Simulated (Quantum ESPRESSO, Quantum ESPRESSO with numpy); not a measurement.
# What limits the mobility in CaSe, part 2 of 2

Aim: how strongly do carriers in CaSe couple to the lattice, and what mobility can be expected?

Quantum ESPRESSO 7.5; DFT PBE, scalar-relativistic, plane waves, PseudoDojo norm-conserving pseudopotentials, table sr-pbe-0.4.1-standard.

So far. Step 5 (Zone-centre phonons and dielectric response): The three lowest modes stand at up to 9 cm⁻¹ in size, where pure translations would give zero. Step 6 (dynmat.x): The highest mode in this list at Γ, 177.9 cm⁻¹, has its largest share on Ca (66 % of the kinetic energy). The infrared spectrum is led by the line at 178 cm⁻¹ (T_1u G_15 G_4- I).

The database entry behind the starting cell differs from later determinations by our own check (0.1 to 0.3 % short, probably kX units), so it need not match the best structure at ambient conditions.

## Step 8: Models fed with these numbers

The masses and dielectric data now enter closed formulas: Feynman's polaron for polar coupling, and, with the potentials and the stiffness, relaxation times for acoustic, polar and impurity scattering.

This step: DFT PBE, scalar-relativistic, plane waves, PseudoDojo norm-conserving pseudopotentials, table sr-pbe-0.4.1-standard (Quantum ESPRESSO with numpy post-processing).

This step gave:

- electron hydrogenic level: 36.4 meV, effective-mass donor or acceptor, conductivity mass and static constant
- electron bohr radius: 16.4 Å
- hole hydrogenic level: 68.9 meV, effective-mass donor or acceptor, conductivity mass and static constant
- hole bohr radius: 8.67 Å
- Fröhlich estimate of the gap shift: -93.1 meV, zero-point, weak-coupling estimate
- Wannier exciton binding: 107, 23.8 meV, with eps_inf and with eps_static

Parabolic valleys; elastic rates added, polar scattering with in-scattering (Rode's ladder). Electrons at 300 K, model:

```
n = N_ionised (cm^-3)  mobility (cm²/Vs)  |S| (uV/K)  conductivity (S/cm)  power factor (uW/cm K²)
              1.00e15                 84        1063               0.0135                   0.0152
              1.00e16               83.4         865                0.134                      0.1
              1.00e17               80.4         670                 1.29                    0.578
              1.00e18                 71         481                 11.4                     2.64
              1.00e19               60.2         296                 96.4                     8.43
              1.00e20               57.9         130                  928                     15.6
```

Parabolic valleys; elastic rates added, polar scattering with in-scattering (Rode's ladder). Holes at 300 K, model:

```
n = N_ionised (cm^-3)  mobility (cm²/Vs)  |S| (uV/K)  conductivity (S/cm)  power factor (uW/cm K²)
              1.00e15               36.3        1104              0.00581                  0.00708
              1.00e16               36.1         906               0.0578                   0.0475
              1.00e17               35.1         710                0.562                    0.283
              1.00e18               31.5         520                 5.05                     1.37
              1.00e19               26.7         334                 42.8                     4.77
              1.00e20                 25         158                  401                       10
```

Isotropic Froehlich model, one effective LO mode; binding, v, w, mass and radius near 0 K, while the mobility takes v and w at 300 K. Polarons, by row:

```
 carrier  Froehlich alpha  alpha hw (meV)  Feynman binding energy (meV)     v     w  model mass v²/w² (band masses)  radius (Å)  Hellwarth mobility at 300 K (cm²/Vs)
electron             1.33            42.8                          43.8   3.1  2.77                            1.25        34.1                                  55.4
    hole             1.57            50.3                          51.6  3.13  2.74                            1.31        26.6                                  23.7
```

300 K, model. Mobility against carriers; values in cm²/Vs:

```
carriers (cm^-3)  electron, mobility  hole, mobility
          1.0e15                  84            36.3
          1.0e16                83.4            36.1
          1.0e17                80.4            35.1
          1.0e18                  71            31.5
          1.0e19                60.2            26.7
          1.0e20                57.9              25
```

Models at n = N_ionised = 1e16 cm^-3; no intervalley or optical deformation scattering. Table of electron mobility by temperature; values in cm²/Vs:

```
temperature (K)  Hellwarth polaron  acoustic  polar optical  impurity  total
            100                363     1.3e5           1560     15000   1240
            150                139     70800            377     24100    354
            200               87.6     46000            178     34000    173
            300               55.4     25000           84.4     56100   83.4
            400               43.7     16300           59.6     80500   59.1
            500               37.5     11600           48.8     1.1e5   48.5
            700               30.7      7020           38.8     1.6e5   38.5
```

Models at n = N_ionised = 1e16 cm^-3; no intervalley or optical deformation scattering. Hole mobility against temperature; values in cm²/Vs:

```
temperature (K)  Hellwarth polaron  acoustic  polar optical  impurity  total
            100                154      4780            699      8780    509
            150               59.1      2600            169     14200    151
            200               37.3      1690           79.9     20200   74.5
            300               23.7       921           37.9     33400   36.1
            400               18.8       598           26.8     48100   25.4
            500               16.2       428           21.9     64000   20.6
            700               13.3       258           17.4     98900     16
```

Formulas: α = (e²/4πε₀ħ)(1/ε∞ − 1/ε₀)√(m/2ħω) with the density-of-states mass of one valley; Feynman's variational v and w at temperature (Ōsaka), with Hellwarth's mobility on the conductivity mass; acoustic rate ∝ D² kT g(E)/C; Brooks–Herring impurities; elastic rates added at each energy, and the polar term solved with its in-scattering on Rode's ladder of energies E ± ħω; hydrogenic level 13.6 eV · m/ε₀² on the conductivity mass.

The models took:

| Quantity | Value |
| --- | --- |
| masses from | DFT PBE, scalar-relativistic, plane waves, PseudoDojo norm-conserving pseudopotentials, table sr-pbe-0.4.1-standard  |
| coupling from | DFT PBE, scalar-relativistic, plane waves, PseudoDojo norm-conserving pseudopotentials, table sr-pbe-0.4.1-standard  |
| ε∞ | 5.69  |
| ε static | 12.05  |
| LO energy | 32.11 meV, effective (Hellwarth-Biaggio B) |
| longitudinal modulus | 99.9 GPa |
| potential reference | deepest semicore band  |
| electron DOS mass | 0.487 m_e, one valley and band |
| electron conductivity mass | 0.389 m_e |
| electron valleys or bands | 3  |
| electron deformation potential | 1.36 eV (0.5 at least) |
| hole DOS mass | 0.673 m_e, one valley and band |
| hole conductivity mass | 0.736 m_e |
| hole valleys or bands | 3  |
| hole deformation potential | 4.04 eV (0.5 at least) |

## Step 9: Summary of results

```json
{
 "electron polaron": "α = 1.33, binding 43.8 meV, Hellwarth mobility (polar modes) 55.4 cm²/Vs at 300 K",
 "hole polaron": "α = 1.57, binding 51.6 meV, Hellwarth mobility (polar modes) 23.7 cm²/Vs at 300 K",
 "electron mobility, model, 300 K, 1e17 cm⁻³": "80.4 cm²/Vs",
 "hole mobility, model, 300 K, 1e17 cm⁻³": "35.1 cm²/Vs",
 "electron hydrogenic level": "36.4 meV, effective-mass donor or acceptor, conductivity mass and static constant",
 "electron bohr radius": "16.4 Å",
 "hole hydrogenic level": "68.9 meV, effective-mass donor or acceptor, conductivity mass and static constant",
 "hole bohr radius": "8.67 Å",
 "Fröhlich estimate of the gap shift": "-93.1 meV, zero-point, weak-coupling estimate",
 "Wannier exciton binding": "107, 23.8 meV, with eps_inf and with eps_static"
}
```

What this shows: Both carriers couple with intermediate strength, and form large polarons of raised mass. The continuum model cannot tell whether a carrier traps itself on a few atoms, as holes do in many halides and oxides. Two models stand side by side: the polaron model dresses the carrier and counts polar modes alone, while the relaxation-time model keeps the bare mass and adds acoustic and impurity scattering, so their mobilities need not agree. Hellwarth's formula also reads low where kT is well under the phonon energy, by about 3kT/2ħω. For electrons at 300 K and 1e16 cm⁻³ the polar optical scattering limits the model's mobility. For holes at 300 K and 1e16 cm⁻³ the polar optical scattering limits the model's mobility. These are closed-form models on parabolic, isotropic bands, good for trends. They leave out intervalley, optical deformation and piezoelectric scattering, so where polar coupling is weak the mobilities can be several times too high, for holes up to ten times. Semilocal functionals usually give gaps that are too small, and light masses that are too light along with them. Spin–orbit coupling is left out, which can shift and split bands of the heavier elements.

Measured cost of this study's runs, whether or not they are used above (PBE, CaSe, 2 atoms, cutoff 86 Ry), on shared hosts:

| program | run | k-mesh | hardware | runs | wall time |
| --- | --- | --- | --- | --- | --- |
| Quantum ESPRESSO's pw.x | SCF | 8×8×8 | 8 MPI ranks of Arm Neoverse N1 | 1 | 14 s |
| Quantum ESPRESSO's pw.x | bands at fixed density | – | 8 MPI ranks of Arm Neoverse N1 | 1 | 30 s |
| Quantum ESPRESSO's ph.x | phonons by linear response | 8×8×8 | 8 MPI ranks of Arm Neoverse N1 | 1 | 4.3 min |
| Quantum ESPRESSO's dynmat.x | zone-centre modes, IR and Raman | 8×8×8 | 1 thread of Arm Neoverse N1 | 2 | 0.48 to 0.49 s each |

Each time is that of one step. Some steps read the files of earlier runs, which need not all be listed here.

[Launcher and loader lines and one remark on files are left out of these logs.]

[Logs are printed without paths, hosts, clocks, repeated set-up lines and the standing remarks that a program may print on its own settings, such as how far it seeks lower states.]

[Hosts, paths, dates, database ids (printed as entryN), source tags and the programs' standing remarks are cut or masked in the printed files.]
